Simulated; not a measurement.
# The vacancy V_Br (site 1) in BaBr2 (Pnma) at charge +1, part 2 of 3

How does the lattice of BaBr2 (Pnma) respond to V_Br (site 1) at charge +1, and which states lie at the filling edge? The model is a cell of 48 host atoms with 1 Br taken out.

Plane-wave PAW DFT, PBEsol; relaxation and single points of a defect supercell at fixed charge in a uniform background.

So far: Starting point; Relaxation, PBEsol.

## Step 3: Single point on the relaxed structure

Level of this step: plane-wave PAW DFT, PBEsol; single point of a charged defect supercell on the structure relaxed with PBEsol.

The relaxed structure is kept and the sampling changed to a 2×2×2 shifted mesh. This run also reports how far each state near the gap is spread.

The sampling is now a 2×2×2 shifted mesh.

Contents of qp1.point/input.yaml:

```yaml
crystal:
  checkpoint: "../qp1.relax.run"
  host: checkpoint
total_charge: 1
basis:
  ecutwfc: 420
  xc_grid: 2
hamiltonian:
  xc: pbesol
kpoints:
  mp_grid: { grid: [2, 2, 2], shift: [0.5, 0.5, 0.5] }
scf:
  occupations: { method: fermi_dirac, width: 0.01 }
  max_iter: 100
output:
  forces: true
  eigenvalues: true
  charged_corrections:
    epsilon: [3.83, 3.85, 3.88]
    static_epsilon: [11.31, 10.18, 11.19]
    defect_position: [0.450637, 0.625, 0.330853]
  eigenstates: { localisation: true }
  populations: true
  band_densities: [{ bands: [v1, v1] }, { bands: [c1, c1] }]
  write_density: true
  write_potential: true
  volumetric_format: npy
checkpoint:
  read: "../qp1.relax.run"
  write: "../qp1.point.run"
  compress: false
  write_wavefunctions: false
  write_every: 100000
```

Launch:

```sh
$ dft run input.yaml --threads 4 --pin off --max-ram 6594MiB --backend cpu --events-out ev --progress --plain --runs-dir out
```

Numbers of over 12 decimals in the logs are rounded to 6 here.

Log:

```text
[...]
crystal.checkpoint: the structure is that of <dir>, a `relax` run, at its step 5: its result, under pbesol at a charge of 1 e; 47 atoms read, 0 with a starting moment; crystal.structure_sha256 for this input is
[...]
Crystal: 47 atoms, lattice volume = 1571.826 Å³
Basis set: ecut = 420 eV, 30695 PW (Γ), exchange–correlation on 240×180×144 points (8 copies of the dense FFT grid, shifted against one another)
Bands: 235, of which v1, the nominal top of the filled ones, is band 188 counted from 1 (187 counted from 0)
Symmetry: 1 space group operations
[...]
k-points: 4 of 8 (time reversal used)
[...]
Stability of the state it starts from, as read at its close in the unpolarized treatment: not read negative (Ritz values of 1 − χ₀K, real part plus size of imaginary part, from 0.98 to 2.1, by its mixing steps under no symmetry)
[...]
iter 1 solved again at ethr=8.05e-7 eV; its pass at ethr=3.10e-3 eV (dr2=3.03e-3 eV) is discarded
[...]
SCF iter   5: F=-178744.654855 eV  HF=-178744.654855 eV  |F-HF|=6.57e-8  |Δ(HF+E_count)|=   8.96e-7  Δρ=1.23e-6  dr2=4.56e-8  ethr=2.66e-11  ⟨swp⟩=16.0  Hψ=8516  notcnv=0
SCF 1 converged in 5 iterations: F = -178744.654855 eV  dr2 = 4.56e-8
[...]
SCF converged after 5 iterations
Free energy (F): -178744.654855 eV
[...]
Internal energy: -178744.654855 eV  (E = F + TS)
E sigma→0 (E₀):  -178744.654855 eV
Fermi energy:    6.399425 eV
[...]
--- Forces (eV/Å), atoms counted from 1 ---
  atom   1  Ba    -0.05674744    -0.00244570    -0.02499093
  atom   2  Ba    -0.04690647    -0.00005559    -0.01617661
  [... 1 atom left out ...]
  atom   4  Ba     0.04732190    -0.01119988     0.02007845
  [... 2 atoms left out ...]
  atom   7  Ba     0.03456701     0.01475916    -0.01036590
  atom   8  Ba     0.03396267    -0.01489654    -0.01010227
  [... 7 atoms left out ...]
  atom  16  Br    -0.01436704     0.00247272    -0.03313876
  atom  17  Br    -0.01430494    -0.00268420    -0.03290023
  [... 3 atoms left out ...]
  atom  21  Br    -0.00736938     0.02655248     0.01517424
  [... 1 atom left out ...]
  atom  23  Br    -0.00153266    -0.00008305    -0.02392631
  [... 4 atoms left out ...]
  atom  28  Ba    -0.00945443    -0.00019527    -0.00428584
  [... 13 atoms left out ...]
  atom  42  Br    -0.00838949     0.00024206     0.02449926
  [... 1 atom left out ...]
  atom  44  Br    -0.00745469    -0.02668556     0.01480198
  [... 3 atoms left out ...]
  max |Σ_I F_I| component: 4.00e-5 eV/Å
[...]
F Makov-Payne    = n/a  (the rows are of the electrons' constant alone; dft place-levels tells what screens the charge)
[...]
--- Band table (eV) ---
[...]
[... further k-points left out ...]
--- Löwdin populations: 47 sites ---
  site symbol       q [e]
     0     Ba      8.3977
     1     Ba      8.4033
  [... 1 atom left out ...]
     3     Ba      8.3907
  [... 2 atoms left out ...]
     6     Ba      8.3823
     7     Ba      8.3823
  [... 7 atoms left out ...]
    15     Br      7.6663
    16     Br      7.6663
  [... 3 atoms left out ...]
    20     Br      7.6691
  [... 1 atom left out ...]
    22     Br      7.6669
  [... 4 atoms left out ...]
    27     Ba      8.3871
  [... 13 atoms left out ...]
    41     Br      7.6603
  [... 1 atom left out ...]
    43     Br      7.6691
  [... 3 atoms left out ...]
  spilling = 0.010850 (of n_electrons = 376.000000)
--- Band densities, each state counted as filled ---
  window                                       electrons  max residual (eV)  cut levels
  bands: [v1, v1]                               2.000000             2.0e-9           0
  bands: [c1, c1]                               2.000000             3.3e-4           0
```

Wall time 2.3 min (4 threads of Arm Neoverse V1, shared host); peak memory 5 GiB; 9.1 min of CPU time.

Under PBEsol at a 2×2×2 shifted mesh the largest force component on this structure is 0.06 eV/Å.

From eigenstates.tsv, first k-point; energies on the run's zero. The participation number counts the atoms that a state is spread over, of 47; bands count from 0.

```
spin  band  energy (eV)  occupation  participation  largest share on  share
both   182        4.059        2.00           17.8              Br14   0.12
both   183        4.106        2.00           23.0              Br14   0.08
both   184        4.143        2.00           28.0               Br9   0.08
both   185        4.174        2.00           22.2              Br47   0.09
both   186        4.193        2.00           22.8              Br39   0.10
both   187        4.224        2.00           24.3              Br32   0.09
both   188        8.574        0.00           28.5              Ba28   0.10
both   189        8.759        0.00           30.5               Ba7   0.08
both   190        9.013        0.00           31.2               Ba4   0.07
both   191        9.072        0.00           35.8               Ba6   0.05
both   192        9.088        0.00           29.5              Ba29   0.07
```

Under PBEsol at the first k-point of a 2×2×2 shifted mesh, the highest filled state is spread over 24 of 47 atoms, and the lowest empty one, 4.35 eV above it, is spread over 28 of 47 atoms.

Valence electrons by atom (Löwdin), nearest atoms first, with the excess over far atoms of the same element, which can also hold differences between inequivalent host sites (the log counts sites from 0):

```
atom  distance from the centre (Å)  electrons  excess
Br21                          3.44      7.669   0.006
Br44                          3.45      7.669   0.006
Br16                          3.61      7.666   0.004
Br17                          3.61      7.666   0.004
 Ba7                          3.62      8.382  -0.017
 Ba8                          3.62      8.382  -0.017
Ba28                          3.71      8.387  -0.012
Br23                          3.78      7.667   0.004
```

Smooth density of the highest filled band in the ac plane at fractional y = 0.625, through the centre, with atoms of Ba and Br within 0.45 Å of it.

Values in units of 1e-2 Å⁻³, 13 rows by 16 columns, each cell a mean:
```
0.9 0.5 0.0 0.0 0.0 0.1 0.1 0.4 0.2 0.2 0.0 0.0 0.0 0.1 0.1 1.0
1.0 0.4 0.0 0.0 0.0 0.0 0.0 0.1 0.2 0.1 0.0 0.0 0.1 0.1 0.1 1.1
0.4 0.1 0.0 0.0 0.0 0.0 0.0 0.0 0.0 0.0 0.0 0.0 0.0 0.1 0.0 0.2
0.0 0.0 0.0 0.0 0.1 0.0 0.0 0.0 0.0 0.0 0.0 0.1 0.1 0.1 0.0 0.0
0.1 0.0 0.0 0.1 0.7 0.3 0.0 0.0 0.1 0.0 0.1 0.6 0.8 0.4 0.0 0.0
0.1 0.1 0.1 0.7 0.7 0.5 0.0 0.0 0.0 0.0 0.2 1.6 1.0 0.7 0.0 0.0
0.1 0.0 0.1 0.8 0.4 0.1 0.0 0.0 0.0 0.0 0.0 0.6 0.4 0.2 0.1 0.2
0.4 0.0 0.0 0.1 0.1 0.0 0.0 0.0 0.0 0.0 0.0 0.0 0.0 0.0 0.6 1.7
0.7 0.0 0.0 0.1 0.0 0.0 0.0 0.0 0.0 0.0 0.1 0.1 0.0 0.1 1.3 1.2
0.4 0.0 0.4 1.0 0.3 0.0 0.0 0.0 0.0 0.1 0.9 0.8 0.1 0.1 1.3 1.7
0.1 0.1 1.2 1.1 0.7 0.0 0.0 0.0 0.0 0.1 1.8 1.0 0.8 0.0 0.2 0.4
0.0 0.1 1.1 1.1 0.3 0.0 0.0 0.0 0.0 0.1 0.4 1.8 1.0 0.0 0.0 0.0
0.5 0.1 0.2 0.3 0.1 0.0 0.0 0.2 0.1 0.0 0.1 0.4 0.2 0.0 0.0 0.2
```
Columns run along a (16.3 Å), rows up along c (9.8 Å). Atoms in or near the plane, at fractional coordinates: Ba at (0.31, 0.88), Ba at (0.06, 0.61), Br at (0.20, 0.17), Br at (0.01, 0.92), Br at (0.26, 0.56), Ba at (0.82, 0.88), Ba at (0.57, 0.65), Br at (0.70, 0.17), Br at (0.95, 0.33), Br at (0.51, 0.95), Br at (0.76, 0.57).

Smooth density of the lowest empty band in the ac plane at fractional y = 0.625, through the centre, with atoms of Ba and Br within 0.45 Å of it.

Values in units of 1e-2 Å⁻³, 13 rows by 16 columns, each cell a mean:
```
0.0 0.0 0.0 0.1 0.0 0.2 0.2 0.1 0.1 0.1 0.1 0.1 0.0 0.2 0.2 0.0
0.0 0.0 0.1 0.2 0.1 0.1 0.2 0.3 0.3 0.3 0.4 0.4 0.2 0.1 0.1 0.0
0.0 0.1 0.2 0.4 0.3 0.1 0.2 0.3 0.3 0.9 1.2 0.6 0.3 0.1 0.1 0.1
0.1 0.1 0.3 0.5 0.2 0.0 0.2 0.3 0.2 1.5 2.1 0.5 0.1 0.0 0.1 0.1
0.1 0.1 0.5 0.6 0.1 0.0 0.3 0.8 0.7 0.4 0.6 0.1 0.1 0.0 0.1 0.2
0.1 0.1 0.3 0.3 0.2 0.1 0.7 1.7 2.6 0.3 0.1 0.1 0.0 0.0 0.1 0.2
0.1 0.1 0.1 0.0 0.2 0.4 1.2 1.7 1.9 0.4 0.0 0.0 0.1 0.1 0.0 0.0
0.0 0.1 0.0 0.0 0.2 1.1 1.5 1.5 1.1 0.3 0.0 0.0 0.2 0.2 0.0 0.1
0.1 0.1 0.0 0.0 0.3 1.1 1.4 1.3 0.9 0.3 0.0 0.0 0.2 0.2 0.1 0.1
0.1 0.1 0.0 0.0 0.2 0.7 1.0 1.0 0.9 0.4 0.0 0.0 0.1 0.1 0.0 0.0
0.1 0.1 0.0 0.0 0.1 0.3 0.5 0.7 0.8 0.4 0.0 0.0 0.1 0.1 0.0 0.0
0.1 0.2 0.1 0.0 0.0 0.1 0.2 0.3 0.4 0.3 0.0 0.0 0.1 0.1 0.0 0.0
0.0 0.1 0.0 0.0 0.0 0.1 0.1 0.0 0.1 0.1 0.0 0.0 0.1 0.1 0.1 0.0
```
Columns run along a (16.3 Å), rows up along c (9.8 Å). Atoms in or near the plane, at fractional coordinates: Ba at (0.31, 0.88), Ba at (0.06, 0.61), Br at (0.20, 0.17), Br at (0.01, 0.92), Br at (0.26, 0.56), Ba at (0.82, 0.88), Ba at (0.57, 0.65), Br at (0.70, 0.17), Br at (0.95, 0.33), Br at (0.51, 0.95), Br at (0.76, 0.57).

Electrostatic potential energy in the ac plane at fractional y = 0.625, through the centre, with atoms of Ba and Br within 0.45 Å of it. With pseudopotentials it is smooth inside the atoms' cores, unlike the true potential.

Ten even steps from '0' (-65 eV) to '9' (11 eV), each cell a mean:
```
01599999999865568999600048999999987556799983
00289999998643346899600048999999975434689960
00489999998643346899842379999999864333589972
45899999998643346899988899999999975334689997
99999999999865568999999999999999986556789999
99999999999988889999999877789999998888999999
88777899999999999999998654568999999999999999
75445789999999999999997533357999888999999999
64334689997557999999997433357998523799999998
64334689972003899999998544468996100389999998
75445789971002899999998766689996100389999999
87667899983014899999999988899998523799999999
99889999998778999999999999999999988999999999
99999999999999999999999999999999999999999889
89999999999999999999999999999999999999996225
79999999999999999999999999999999999999982001
79999999999999999999999999999999999999982001
99999998778999999999999999999977899999996336
99999985115899999999999999999621489999999889
99999971001799999999999999998300169999999999
99999982002899999999999999998400179999999999
99999997447999999999999999999754689999999999
99999999999999999999998899999999999999999999
77899999999988889999852379999999999888999998
```
Columns run along a (16.3 Å; values clipped at the 3rd and 97th percentile), rows up along c (9.8 Å). Atoms in or near the plane, at fractional coordinates: Ba at (0.31, 0.88), Ba at (0.06, 0.61), Br at (0.20, 0.17), Br at (0.01, 0.92), Br at (0.26, 0.56), Ba at (0.82, 0.88), Ba at (0.57, 0.65), Br at (0.70, 0.17), Br at (0.95, 0.33), Br at (0.51, 0.95), Br at (0.76, 0.57).

## Step 4: One more run at this charge

The same structure is run with another model, to see what that does to the forces and levels; the change is named below.

Contents of qp1.try0/input.yaml:

```yaml
crystal:
  lattice:
    - [16.30121707, 0.0, 0.0]
    - [8.15060853, 9.81140198, 0.0]
    - [0.0, 0.0, 9.82773325]
  atoms:
    - { symbol: Ba, position: [0.06909383, 0.1169003, 0.88575487] }
    - { symbol: Ba, position: [0.31286892, 0.6245631, 0.88243789] }
[... 1 atom line left out ...]
    - { symbol: Ba, position: [0.44001805, 0.88610016, 0.10586651] }
[... 2 atom lines left out ...]
    - { symbol: Ba, position: [0.16933255, 0.89462296, 0.38862907] }
    - { symbol: Ba, position: [0.43944931, 0.35442814, 0.38868213] }
[... 6 atom lines left out ...]
    - { symbol: Br, position: [0.30002671, 0.86922588, 0.6711055] }
    - { symbol: Br, position: [0.2514787, 0.86635482, 0.08736795] }
    - { symbol: Br, position: [0.49326042, 0.38275388, 0.08740134] }
[... 3 atom lines left out ...]
    - { symbol: Br, position: [0.48906257, 0.85226277, 0.42252874] }
[... 1 atom line left out ...]
    - { symbol: Br, position: [0.26469874, 0.6245389, 0.55835128] }
[... 2 atom lines left out ...]
    - { symbol: Ba, position: [0.70159942, 0.36292684, 0.1058982] }
[... 1 atom line left out ...]
    - { symbol: Ba, position: [0.57290902, 0.6245323, 0.65012424] }
[... 13 atom lines left out ...]
    - { symbol: Br, position: [0.50914077, 0.62450574, 0.94731676] }
[... 1 atom line left out ...]
    - { symbol: Br, position: [0.71680437, 0.39677211, 0.42256823] }
[... 2 atom lines left out ...]
    - { symbol: Br, position: [0.76129937, 0.62452148, 0.57380684] }
  host:
    repeats: [2, 1, 1]
    atoms:
      - { symbol: Ba, position: [0.12249383, 0.125, 0.88236492] }
      - { symbol: Ba, position: [0.62249383, 0.625, 0.88236492] }
      # ... 22 more atoms of the perfect host
total_charge: 1
basis:
  ecutwfc: 420
  xc_grid: 2
hamiltonian:
  xc: revpbe
kpoints:
  mp_grid: { grid: [1, 1, 1] }
scf:
  occupations: { method: fixed }
  max_iter: 100
output:
  forces: true
  eigenvalues: true
  charged_corrections:
    epsilon: [3.83, 3.85, 3.88]
    static_epsilon: [11.31, 10.18, 11.19]
    defect_position: [0.450637, 0.625, 0.330853]
```

Log:

```text
[...]
Crystal: 47 atoms, lattice volume = 1571.826 Å³
Basis set: ecut = 420 eV, 30695 PW (Γ), exchange–correlation on 240×180×144 points (8 copies of the dense FFT grid, shifted against one another)
Bands: 235, of which v1, the nominal top of the filled ones, is band 188 counted from 1 (187 counted from 0)
Symmetry: 1 space group operations
[...]
k-points: 1
[...]
SCF iter   1: F=—  HF=-181829.673887 eV  |F-HF|=—  |Δ(HF+E_count)|=         —  Δρ=2.41e-3  dr2=1.53e-1  ethr=1.77e-3  ⟨swp⟩=7.0  Hψ=844  notcnv=0  defer=45
[...]
SCF iter   3: F=—  HF=-181829.682229 eV  |F-HF|=—  |Δ(HF+E_count)|=   1.10e-2  Δρ=3.57e-4  dr2=3.84e-3  ethr=1.01e-5  ⟨swp⟩=4.0  Hψ=338  notcnv=0  defer=28
automatic band count: iteration 3 solves 218 bands in place of 235: the levels show a gap, and the empty bands left out lie too high to hold charge; the band table lists the bands solved (type scf.n_extra_bands for more)
SCF iter   4: F=—  HF=-181829.685349 eV  |F-HF|=—  |Δ(HF+E_count)|=   3.12e-3  Δρ=8.98e-5  dr2=2.40e-4  ethr=1.02e-6  ⟨swp⟩=4.0  Hψ=369  notcnv=0  defer=28
[...]
SCF iter   8: F=-181829.686513 eV  HF=-181829.686513 eV  |F-HF|=4.28e-9  |Δ(HF+E_count)|=   1.07e-7  Δρ=3.72e-7  dr2=3.72e-9  ethr=2.66e-11  ⟨swp⟩=22.0  Hψ=1694  notcnv=0
SCF 1 converged in 8 iterations: F = -181829.686513 eV  dr2 = 3.72e-9
[...]
SCF converged after 8 iterations
Free energy (F): -181829.686513 eV
[...]
Internal energy: -181829.686513 eV  (E = F + TS)
E sigma→0 (E₀):  -181829.686513 eV
Fermi energy:    4.469129 eV
[...]
--- Forces (eV/Å), atoms counted from 1 ---
  atom   1  Ba    -0.02301255    -0.00597593    -0.02950121
  atom   2  Ba    -0.01573135     0.00000171    -0.02566004
  [... 1 atom left out ...]
  atom   4  Ba    -0.00615673    -0.02278895     0.06381084
  [... 2 atoms left out ...]
  atom   7  Ba     0.09447835    -0.08367259    -0.02694127
  atom   8  Ba     0.09386629     0.08349600    -0.02672144
  [... 7 atoms left out ...]
  atom  16  Br     0.00294360    -0.04439046     0.04786070
  atom  17  Br     0.00292254     0.04424144     0.04829141
  [... 3 atoms left out ...]
  atom  21  Br    -0.07895319    -0.04575238    -0.03382693
  [... 1 atom left out ...]
  atom  23  Br     0.06160097    -0.00010269    -0.03715983
  [... 4 atoms left out ...]
  atom  28  Ba    -0.09104008    -0.00021853    -0.04860694
  [... 13 atoms left out ...]
  atom  42  Br    -0.00169543     0.00021341     0.04265558
  [... 1 atom left out ...]
  atom  44  Br    -0.07905342     0.04560773    -0.03412298
  [... 3 atoms left out ...]
  max |Σ_I F_I| component: 9.03e-6 eV/Å
[...]
--- Band table (eV) ---
[...]
```

Elapsed: 15 s, on 4 threads; peak memory 1.5 GiB; 55 s of CPU time.

The change under test: hamiltonian.xc = "revpbe" (was "pbesol"). Keys that steer the run, such as step limits, occupations and the start, can differ too, as the input shows.

With another functional, other potentials or another cell content the total energies don't compare. The largest force component is 0.094 eV/Å, against 0.006 at the end of the first run.

[end of part 2 of 3]

[Logs are printed without paths, hosts, clocks, repeated set-up lines and the standing remarks that a program may print on its own settings, such as how far it seeks lower states.]

[Hosts, paths, dates, database ids (printed as entryN), source tags and the programs' standing remarks are cut or masked in the printed files.]

[A defect's name tells the site on which it was built; relaxed atoms can leave that site.]

[For some hosts the program warned that the k-mesh of the response run may be too coarse for force constants and the static dielectric constant; such warnings are not shown here.]
